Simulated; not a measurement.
# MgO (Periclase, Fm-3m): modes against biaxial strain in the (001) plane, part 2 of 3

Wanted: the shifts of the zone-centre modes of MgO (Periclase, Fm-3m) with strain.

DFT LDA, scalar-relativistic, plane waves, PAW; PAW set soft_1.

So far. Step 3 (Tight relaxation): The forces vanish by symmetry and the pressure is -0.010 GPa, within the tolerances set. The cell now holds 9.00 Å³/atom.

The database entry behind the starting cell differs from later determinations by our own check (about 0.1 % long), so it need not match the best structure at ambient conditions.

## (4) Modes at rest

The modes at rest are the reference of the series, and the response to a field gives the dielectric tensor and the Born charges.

input.yaml

```yaml
crystal:
  lattice:
    - [0.0, 2.0803230023, 2.0803230023]
    - [2.0803230023, 0.0, 2.0803230023]
    - [2.0803230023, 2.0803230023, 0.0]
  atoms:
    - { symbol: O, position: [0.5, 0.5, 0.5] }
    - { symbol: Mg, position: [0.0, 0.0, 0.0] }
kpoints:
  mp_grid: { grid: [12, 12, 12] }
hamiltonian:
  xc: lda
  pseudopotentials: { kind: paw, paw: { folder: soft_1 }, xc_functional: pbe }
scf:
  occupations: { method: fixed }
output:
  eigenvalues: true
phonons:
  method: dfpt
  dielectric: true
  rigid_motions: translations
```

Run with:

```sh
$ dft run input.yaml --threads 4 --pin off --max-ram 10240MiB --backend cpu --events-out ev --progress --plain --runs-dir out
```

Numbers of over 12 decimals in the logs are rounded to 6 here.

Output:

```text
[...]
Crystal: 2 atoms, lattice volume = 18.006 Å³
Basis set: ecut = 420 eV, 339 PW (Γ), exchange–correlation on 40×40×40 points (8 copies of the dense FFT grid, shifted against one another)
Bands: 12, of which v1, the nominal top of the filled ones, is band 8 counted from 1 (7 counted from 0)
Symmetry: 48 space group operations
k-points: 163 of 1728 (irreducible under 8 space group operations, time reversal used)
[...]
SCF iter   1: F=—  HF=-2460.106143 eV  |F-HF|=—  |Δ(HF+E_count)|=         —  Δρ=6.81e-2  dr2=4.35e-1  ethr=3.10e-3  ⟨swp⟩=4.5  Hψ=10487  notcnv=0  defer=200
[...]
SCF iter   8: F=-2460.062320 eV  HF=-2460.062320 eV  |F-HF|=2.27e-11  |Δ(HF+E_count)|=  3.53e-10  Δρ=4.63e-7  dr2=2.13e-11  ethr=1.00e-12  ⟨swp⟩=7.1  Hψ=10568  notcnv=0
SCF 1 converged in 8 iterations: F = -2460.062320 eV  dr2 = 2.13e-11
[...]
NSCF: frozen V_eff on 1 k-points
DFPT response loops at Γ: preconditioner auto → none (the input reference at scf.mixing.eps_inf says where Resta's filter doesn't serve); β = 0.50; Broyden in place of MSR1
SCF converged after 8 iterations
Free energy (F): -2460.062320 eV
[...]
Internal energy: -2460.062320 eV  (E = F + TS)
E sigma→0 (E₀):  -2460.062320 eV
Fermi energy:    8.145259 eV
[...]
--- Band table (eV; the first three rows and the last of 163) ---
  k-point 0: bands = [... 4 lower, -9.0479, 8.1453, 8.1453, 8.1453, 13.1742, 23.8869, 23.8869, 23.8869]
  k-point 1: bands = [... 4 lower, -8.9631, 7.6668, 8.0943, 8.0943, 13.6220, 22.9365, 24.0645, 24.0645]
  k-point 2: bands = [... 4 lower, -8.7228, 6.5945, 7.9581, 7.9581, 14.5718, 21.5822, 24.4898, 24.4898]
  k-point 162: bands = [... 4 lower, -7.2430, 5.0450, 5.0450, 6.2762, 19.8489, 19.8489, 20.4674, 23.8945]
--- Phonons (Γ-DFPT): 2 representative perturbations + reference, on 163 of 1728 k-points (Σ response iterations 6) ---
  k mesh reduced under 8 symmetry operations, with k and −k counted as one. Each operation leaves every solved perturbation unchanged. A smaller set is not considered because the run solves the response to a homogeneous field
  ASR residual: 2.349e-4 → 0.000e0 eV/Å²; symmetrization residual: 5.976e-7 eV/Å²
  ASR residual per site (eV/Å²): 2.35e-4 2.10e-4
  Γ frequencies (cm⁻¹): 0.00 0.00 0.00 407.06 407.06 407.06
  ε∞ (high-frequency dielectric tensor):
        3.183035     0.000000     0.000000
        0.000000     3.183035    -0.000000
        0.000000     0.000000     3.183035
  ε⁰ (static dielectric tensor: ions relaxed, cell fixed):
        9.804076    -0.000000     0.000000
       -0.000000     9.804076    -0.000000
        0.000000    -0.000000     9.804076
  ε⁰ − ε∞ (ionic part):
        6.621041    -0.000000     0.000000
       -0.000000     6.621041    -0.000000
        0.000000    -0.000000     6.621041
  softest optical mode at Γ: 407.06 cm⁻¹; the repairs (sum rule, projections) moved no ω² at Γ by more than (2.01 cm⁻¹)²
  Born effective charges Z* (e; rows j = field, columns β = displacement):
    site 0:
        -1.96809    0.00000   -0.00000
         0.00000   -1.96809   -0.00000
         0.00000    0.00000   -1.96809
    site 1:
         1.96809   -0.00000    0.00000
         0.00000    1.96809    0.00000
         0.00000   -0.00000    1.96809
  Z* charge neutrality: 1.164e-5 e pre-enforcement
  k-mesh period / interband length: 35.3 Å / 1.40 Å = 25.24 at k = (0.0000, 0.0000, 0.0000), direct gap 5.029 eV — 14 or more, which is no proof of convergence
  optical modes at Γ without the LO–TO term, one row a degenerate level:
      ω (cm⁻¹)  modes    IR ((D/Å)²/amu)
        407.06      3            27.7864
  optical modes at Γ + LO–TO along q̂ = [1.0000, 0.0000, 0.0000]:
      ω (cm⁻¹)  modes    IR ((D/Å)²/amu)
        407.06      2            18.5243
        714.40      1             9.2621
  optical modes at Γ + LO–TO along q̂ = [0.0000, 1.0000, 0.0000]:
      ω (cm⁻¹)  modes    IR ((D/Å)²/amu)
        407.06      2            18.5243
        714.40      1             9.2621
  optical modes at Γ + LO–TO along q̂ = [0.0000, 0.0000, 1.0000]:
      ω (cm⁻¹)  modes    IR ((D/Å)²/amu)
        407.06      2            18.5243
        714.40      1             9.2621
```

Elapsed: 3.4 s, on 4 threads of Arm Neoverse V2, shared host; peak memory 0.32 GiB.

Reading the cycles: dr2 is the Hartree energy of the density residual (eV), the measure of convergence; HF is the Harris–Foulkes estimate of the energy, which meets the free energy F at convergence.

Numbers from this step:

```
sum-rule residual before enforcement                    : 2.35e-4 eV/Å²
miss of the charge sum rule                             : 1.16e-5 e
point group                                             : m-3m
highest optical mode at the zone centre (no LO-TO term) : 407.1 cm⁻¹
lowest optical zone-centre mode                         : 407.1 cm⁻¹
mean high-frequency dielectric constant                 : 3.183
largest Born charge (third of the trace)                : -1.968 e
mean static dielectric constant                         : 9.804
top of the zone-centre spectrum with the field          : 714.4 cm⁻¹
```

Without the LO-TO term. Patterns of degenerate modes are one choice out of their space. The modes at Γ (shares of kinetic energy by element, %):

| mode | frequency (cm⁻¹) | symmetry | O % | Mg % |
| --- | --- | --- | --- | --- |
| 1 | 0.0 | acoustic | 40 | 60 |
| 2 | 0.0 | acoustic | 40 | 60 |
| 3 | 0.0 | acoustic | 40 | 60 |
| 4 | 407.1 | T1u | 60 | 40 |
| 5 | 407.1 | T1u | 60 | 40 |
| 6 | 407.1 | T1u | 60 | 40 |

Displacements in mode 6 (407.1 cm⁻¹), the largest set to 1:
```
O1   0.00  0.00  1.00
Mg2  0.00  0.00 -0.66
```

Optical modes at the zone centre, without and with the macroscopic field of the longitudinal modes; each column is sorted by frequency, so a row need not hold one and the same mode. Modes with and without the field, by row:

| rank among optical modes | no field (cm⁻¹) | q along (1, 0, 0) (cm⁻¹) |
| --- | --- | --- |
| 1 | 407.1 | 407.1 |
| 2 | 407.1 | 407.1 |
| 3 | 407.1 | 714.4 |

Born charge (rows field, columns displacement) (e), principal values of the symmetric part by kind of site:

| atom | atoms with these values | low | middle | high | mean |
| --- | --- | --- | --- | --- | --- |
| O1 | 1 | -1.97 | -1.97 | -1.97 | -1.97 |
| Mg2 | 1 | 1.97 | 1.97 | 1.97 | 1.97 |

In full for O1:

```
-1.97  0.00  0.00
 0.00 -1.97  0.00
 0.00  0.00 -1.97
```

High-frequency dielectric tensor:

```
3.18 0.00 0.00
0.00 3.18 0.00
0.00 0.00 3.18
```

Static dielectric tensor (ions relaxed, fixed cell):

```
9.80 0.00 0.00
0.00 9.80 0.00
0.00 0.00 9.80
```

Transverse modes. Lines of the infrared spectrum (strongest = 100):

| position (cm⁻¹) | label | relative intensity |
| --- | --- | --- |
| 407 | T1u | 100 |

Before it was imposed, the acoustic sum rule was missed by 2.3e-4 eV/Å² and the charge sum rule by 1.2e-5 e. Small misses are needed for a sound result but don't prove that mesh and cutoff are converged. The lowest optical mode is real, 407 cm⁻¹.

## (5) Relaxation of a member: biaxial strain of +4 % in the (001) plane

The cell takes a biaxial strain of +4 % in the (001) plane. The strained lengths are held, while the rest of the cell and the atoms relax.

input.yaml, the sections that differ from step 4:

```yaml
crystal:
  lattice:
    - [0.0, 2.1635359223, 2.0460655365]
    - [2.1635359223, 0.0, 2.0460655365]
    - [2.1635359223, 2.1635359223, 0.0]
  atoms:
    - { symbol: O, position: [0.5, 0.5, 0.5] }
    - { symbol: Mg, position: [0.0, 0.0, 0.0] }
  conventional_axes: [[-1, 1, 1], [1, -1, 1], [1, 1, -1]]
output:
  forces: true
  stress: true
  eigenvalues: true
relax:
  adjacent_minimum: "off"
  f_tol: 0.001
  max_steps: 60
  cell: { stress_tol: 0.01, fix: [a, b, gamma] }
# kpoints, hamiltonian, scf: as in step 4
# phonons: removed
```

Output:

```text
[...]
Crystal: 2 atoms, lattice volume = 19.155 Å³
Basis set: ecut = 420 eV, 371 PW (Γ)
Bands: 12, of which v1, the nominal top of the filled ones, is band 8 counted from 1 (7 counted from 0)
Symmetry: 16 space group operations
[...]
k-points: 163 of 1728
[...]
k-point 162: bands = [... 4 lower, -7.8101, 3.5561, 5.9274, 5.9274, 15.9432, 16.9356, 20.6531, 25.3074]
--- Relaxed structure (5 steps of the walk, 5 accepted, 2 SCFs on fresh bases) ---
[...]
cell:  # Å, volume = 19.0583 Å³
    - [0.0, 2.1635359223, 2.035762]
    - [2.1635359223, 0.0, 2.035762]
    - [2.1635359223, 2.1635359223, 0.0]
  atoms:
    - { symbol: O, position: [0.5, 0.5, 0.5] }
    - { symbol: Mg, position: [0, 0, 0] }
[key lines of the parts left out:]
SCF converged after 5 iterations
Free energy (F): -2460.006435 eV
Fermi energy:    7.478997 eV
P = ⅓ Tr σ = -7.5298 GPa (-75.298 kbar)
```

It took 3.5 s on 4 threads; peak memory 0.26 GiB; 12 s of CPU time.

Step by step:

| step | energy less that of the first step (eV) | largest force component (eV/Å) | pressure (GPa) | volume (Å³) |
| --- | --- | --- | --- | --- |
| 1 | 0.0000 | 0.0000 | -8.41 | 19.15 |
| 2 | -0.0003 | 0.0000 | -8.16 | 19.13 |
| 3 | -0.0008 | 0.0000 | -7.50 | 19.06 |
| 4 | -0.0008 | 0.0000 | -7.52 | 19.06 |
| 5* | -0.0006 | 0.0000 | -7.55 | 19.06 |
| 6 | -0.0006 | 0.0000 | -7.53 | 19.06 |
| 7* | -0.0006 | 0.0000 | -7.53 | 19.06 |

Relaxation steps marked * repeat the geometry before them on a plane-wave basis chosen anew for their cell, so energy and pressure can jump there.

Forces are held to the 16 operations that the run works with; a distortion that breaks them can't arise in this run.

| conventional cell, symmetrised | before | after | change |
| --- | --- | --- | --- |
| a (Å) | 3.060 | 3.060 | -0.0 % |
| b (Å) | 3.060 | 3.060 | -0.0 % |
| c (Å) | 4.092 | 4.072 | -0.5 % |
| volume (Å³/atom) | 9.58 | 9.53 | -0.5 % |

The relaxed structure:

```xyz
2
Lattice="0.0000 2.1635 2.0358 2.1635 0.0000 2.0358 2.1635 2.1635 0.0000" Properties=species:S:1:pos:R:3 pbc="T T T"
O     2.1635    2.1635    2.0358
Mg    0.0000    0.0000    0.0000
```

Numbers from this step:

| Property | Result |
| --- | --- |
| pressure | -7.530 GPa |
| gap on the k-mesh | 4.401 eV |
| volume per atom | 9.529 Å³ |

The forces vanish by symmetry.

## (6) Modes of this member: biaxial strain of +4 % in the (001) plane

The zone-centre modes follow for biaxial strain of +4 % in the (001) plane, with the response to a field.

input.yaml, the sections that differ from step 5:

```yaml
crystal:
  lattice:
    - [0.0, 2.1635359223, 2.035762346]
    - [2.1635359223, 0.0, 2.035762346]
    - [2.1635359223, 2.1635359223, 0.0]
  atoms:
    - { symbol: O, position: [0.5, 0.5, 0.5] }
    - { symbol: Mg, position: [0.0, 0.0, 0.0] }
output:
  eigenvalues: true
phonons:
  method: dfpt
  dielectric: true
  rigid_motions: translations
# kpoints, hamiltonian, scf: as in step 5
# relax: removed
```

Output:

```text
[...]
Crystal: 2 atoms, lattice volume = 19.058 Å³
Basis set: ecut = 420 eV, 371 PW (Γ), exchange–correlation on 48×48×48 points (8 copies of the dense FFT grid, shifted against one another)
Bands: 12, of which v1, the nominal top of the filled ones, is band 8 counted from 1 (7 counted from 0)
Symmetry: 16 space group operations
k-points: 476 of 1728 (irreducible under 2 space group operations, time reversal used)
[...]
SCF iter   1: F=—  HF=-2460.063929 eV  |F-HF|=—  |Δ(HF+E_count)|=         —  Δρ=6.85e-2  dr2=4.65e-1  ethr=3.10e-3  ⟨swp⟩=4.5  Hψ=30673  notcnv=0  defer=564
[...]
SCF iter   8: F=-2460.006436 eV  HF=-2460.006436 eV  |F-HF|=9.09e-13  |Δ(HF+E_count)|=  1.01e-10  Δρ=9.62e-8  dr2=1.01e-12  ethr=1.00e-12  ⟨swp⟩=7.0  Hψ=30151  notcnv=0
SCF 1 converged in 8 iterations: F = -2460.006436 eV  dr2 = 1.01e-12
[...]
SCF converged after 8 iterations
Free energy (F): -2460.006436 eV
[...]
Internal energy: -2460.006436 eV  (E = F + TS)
E sigma→0 (E₀):  -2460.006436 eV
Fermi energy:    7.478997 eV
[...]
--- Band table (eV; the first three rows and the last of 476) ---
  k-point 0: bands = [... 4 lower, -9.4686, 7.3255, 7.4790, 7.4790, 11.8802, 22.7005, 22.7005, 23.3296]
  k-point 1: bands = [... 4 lower, -9.3916, 6.9412, 7.3531, 7.4243, 12.3345, 21.9396, 22.8485, 23.3045]
  k-point 2: bands = [... 4 lower, -9.1740, 5.9176, 7.2408, 7.2776, 13.2892, 20.5954, 23.1411, 23.7131]
  k-point 475: bands = [... 4 lower, -7.8101, 3.5561, 5.9274, 5.9274, 15.9432, 16.9356, 20.6531, 25.3074]
[...]
ASR residual: 8.255e-5 → 0.000e0 eV/Å²; symmetrization residual: 9.793e-7 eV/Å²
  ASR residual per site (eV/Å²): 3.54e-5 8.26e-5
  Γ frequencies (cm⁻¹): 0.00 0.00 0.00 280.98 280.98 491.10
  ε∞ (high-frequency dielectric tensor):
        3.296582     0.000000     0.000000
        0.000000     3.296582     0.000000
        0.000000     0.000000     3.154272
  ε⁰ (static dielectric tensor: ions relaxed, cell fixed):
       16.987410     0.000000     0.000000
        0.000000    16.987410     0.000000
        0.000000     0.000000     7.381868
  ε⁰ − ε∞ (ionic part):
       13.690829     0.000000     0.000000
        0.000000    13.690829     0.000000
        0.000000     0.000000     4.227596
[...]
Born effective charges Z* (e; rows j = field, columns β = displacement):
    site 0:
        -2.00976    0.00000    0.00000
         0.00000   -2.00976    0.00000
         0.00000    0.00000   -1.95196
    site 1:
         2.00976    0.00000    0.00000
         0.00000    2.00976    0.00000
         0.00000    0.00000    1.95196
  Z* charge neutrality: 7.779e-6 e pre-enforcement
[...]
optical modes at Γ without the LO–TO term, one row a degenerate level:
      ω (cm⁻¹)  modes    IR ((D/Å)²/amu)
        280.98      2            19.3170
        491.10      1             9.1109
  optical modes at Γ + LO–TO along q̂ = [1.0000, 0.0000, 0.0000]:
      ω (cm⁻¹)  modes    IR ((D/Å)²/amu)
        280.98      1             9.6585
        491.10      1             9.1109
        637.84      1             9.6585
  optical modes at Γ + LO–TO along q̂ = [0.0000, 1.0000, 0.0000]:
      ω (cm⁻¹)  modes    IR ((D/Å)²/amu)
        280.98      1             9.6585
        491.10      1             9.1109
        637.84      1             9.6585
  optical modes at Γ + LO–TO along q̂ = [0.0000, 0.0000, 1.0000]:
      ω (cm⁻¹)  modes    IR ((D/Å)²/amu)
        280.98      2            19.3170
        751.29      1             9.1109
```

Elapsed: 14 s, on 4 threads; peak memory 0.54 GiB.

Numbers from this step:

```
sum-rule residual before enforcement                    : 8.26e-5 eV/Å²
miss of the charge sum rule                             : 7.78e-6 e
point group                                             : 4/mmm
highest optical mode at the zone centre (no LO-TO term) : 491.1 cm⁻¹
lowest optical zone-centre mode                         : 281.0 cm⁻¹
mean high-frequency dielectric constant                 : 3.249
largest Born charge (third of the trace)                : -1.991 e
mean static dielectric constant                         : 13.79
top of the zone-centre spectrum with the field          : 751.3 cm⁻¹
```

Without the LO-TO term. Patterns of degenerate modes are one choice out of their space. Modes at Γ, with each element's share of the kinetic energy:

| mode | frequency (cm⁻¹) | symmetry | O % | Mg % |
| --- | --- | --- | --- | --- |
| 1 | 0.0 | acoustic | 40 | 60 |
| 2 | 0.0 | acoustic | 40 | 60 |
| 3 | 0.0 | acoustic | 40 | 60 |
| 4 | 281.0 | Eu | 60 | 40 |
| 5 | 281.0 | Eu | 60 | 40 |
| 6 | 491.1 | A2u | 60 | 40 |

Displacements in mode 4 (281.0 cm⁻¹), the largest set to 1:
```
O1   0.00  1.00  0.00
Mg2  0.00 -0.66  0.00
```

Displacements in mode 6 (491.1 cm⁻¹), the largest set to 1:
```
O1   0.00  0.00  1.00
Mg2  0.00  0.00 -0.66
```

Transverse modes. Lines of the infrared spectrum (strongest = 100):

| position (cm⁻¹) | label | relative intensity |
| --- | --- | --- |
| 281 | Eu | 100 |
| 491 | A2u | 47 |

Without the LO-TO term the lowest optical mode is real, 281 cm⁻¹, and the highest lies at 491.1 cm⁻¹.

For the highest optical mode at the zone centre (no LO-TO term), step 4 gave 407 cm⁻¹; this run, with strain 4 %, gives 491 cm⁻¹ (+21 %).

## (7) Relaxation of a member: biaxial strain of -4 % in the (001) plane

The cell takes a biaxial strain of -4 % in the (001) plane. The strained lengths are held, while the rest of the cell and the atoms relax.

input.yaml, the sections that differ from step 6:

```yaml
crystal:
  lattice:
    - [0.0, 1.9971100823, 2.1201520708]
    - [1.9971100823, 0.0, 2.1201520708]
    - [1.9971100823, 1.9971100823, 0.0]
  atoms:
    - { symbol: O, position: [0.5, 0.5, 0.5] }
    - { symbol: Mg, position: [0.0, 0.0, 0.0] }
  conventional_axes: [[-1, 1, 1], [1, -1, 1], [1, 1, -1]]
output:
  forces: true
  stress: true
  eigenvalues: true
relax:
  adjacent_minimum: "off"
  f_tol: 0.001
  max_steps: 60
  cell: { stress_tol: 0.01, fix: [a, b, gamma] }
# kpoints, hamiltonian, scf: as in step 6
# phonons: removed
```

Output:

```text
[...]
Crystal: 2 atoms, lattice volume = 16.912 Å³
Basis set: ecut = 420 eV, 331 PW (Γ)
Bands: 12, of which v1, the nominal top of the filled ones, is band 8 counted from 1 (7 counted from 0)
Symmetry: 16 space group operations
[...]
k-points: 163 of 1728
[...]
k-point 162: bands = [... 4 lower, -6.8907, 4.1950, 7.5988, 7.5988, 18.3842, 19.8046, 22.1662, 29.4851]
--- Relaxed structure (5 steps of the walk, 5 accepted, 2 SCFs on fresh bases) ---
[...]
cell:  # Å, volume = 17.0300 Å³
    - [0.0, 1.9971100823, 2.134911]
    - [1.9971100823, 0.0, 2.134911]
    - [1.9971100823, 1.9971100823, 0.0]
  atoms:
    - { symbol: O, position: [0.5, 0.5, 0.5] }
    - { symbol: Mg, position: [0, 0, 0] }
[key lines of the parts left out:]
SCF converged after 5 iterations
Free energy (F): -2459.985558 eV
Fermi energy:    8.937336 eV
P = ⅓ Tr σ = 12.5332 GPa (125.332 kbar)
```

Run time: 3.2 s. Hardware: 4 threads; peak memory 0.27 GiB.

Step by step:

| step | energy less that of the first step (eV) | largest force component (eV/Å) | pressure (GPa) | volume (Å³) |
| --- | --- | --- | --- | --- |
| 1 | 0.0000 | 0.0000 | 13.73 | 16.91 |
| 2 | -0.0002 | 0.0000 | 13.42 | 16.94 |
| 3 | -0.0003 | 0.0000 | 12.57 | 17.02 |
| 4 | -0.0003 | 0.0000 | 12.54 | 17.02 |
| 5* | -0.0007 | 0.0000 | 12.58 | 17.02 |
| 6 | -0.0007 | 0.0000 | 12.53 | 17.03 |
| 7* | -0.0007 | 0.0000 | 12.53 | 17.03 |

Relaxation steps marked * repeat the geometry before them on a plane-wave basis chosen anew for their cell, so energy and pressure can jump there.

Forces are held to the 16 operations that the run works with; a distortion that breaks them can't arise in this run.

| conventional cell, symmetrised | before | after | change |
| --- | --- | --- | --- |
| a (Å) | 2.824 | 2.824 | +0.0 % |
| b (Å) | 2.824 | 2.824 | +0.0 % |
| c (Å) | 4.240 | 4.270 | +0.7 % |
| volume (Å³/atom) | 8.46 | 8.51 | +0.7 % |

The relaxed structure:

```
O Mg
1.0
     0.00000    1.99711    2.13491
     1.99711    0.00000    2.13491
     1.99711    1.99711    0.00000
O Mg
1 1
Direct
  0.50000 0.50000 0.50000
  0.00000 0.00000 0.00000
```

This step gave:

```yaml
pressure: 12.53 GPa
gap_on_the_k_mesh: 5.504 eV
volume_per_atom: 8.515 Å³
```

The forces vanish by symmetry.

[end of part 2 of 3]

[Logs are printed without paths, hosts, clocks, repeated set-up lines and the standing remarks that a program may print on its own settings, such as how far it seeks lower states.]

[Hosts, paths, dates, database ids (printed as entryN), source tags and the programs' standing remarks are cut or masked in the printed files.]
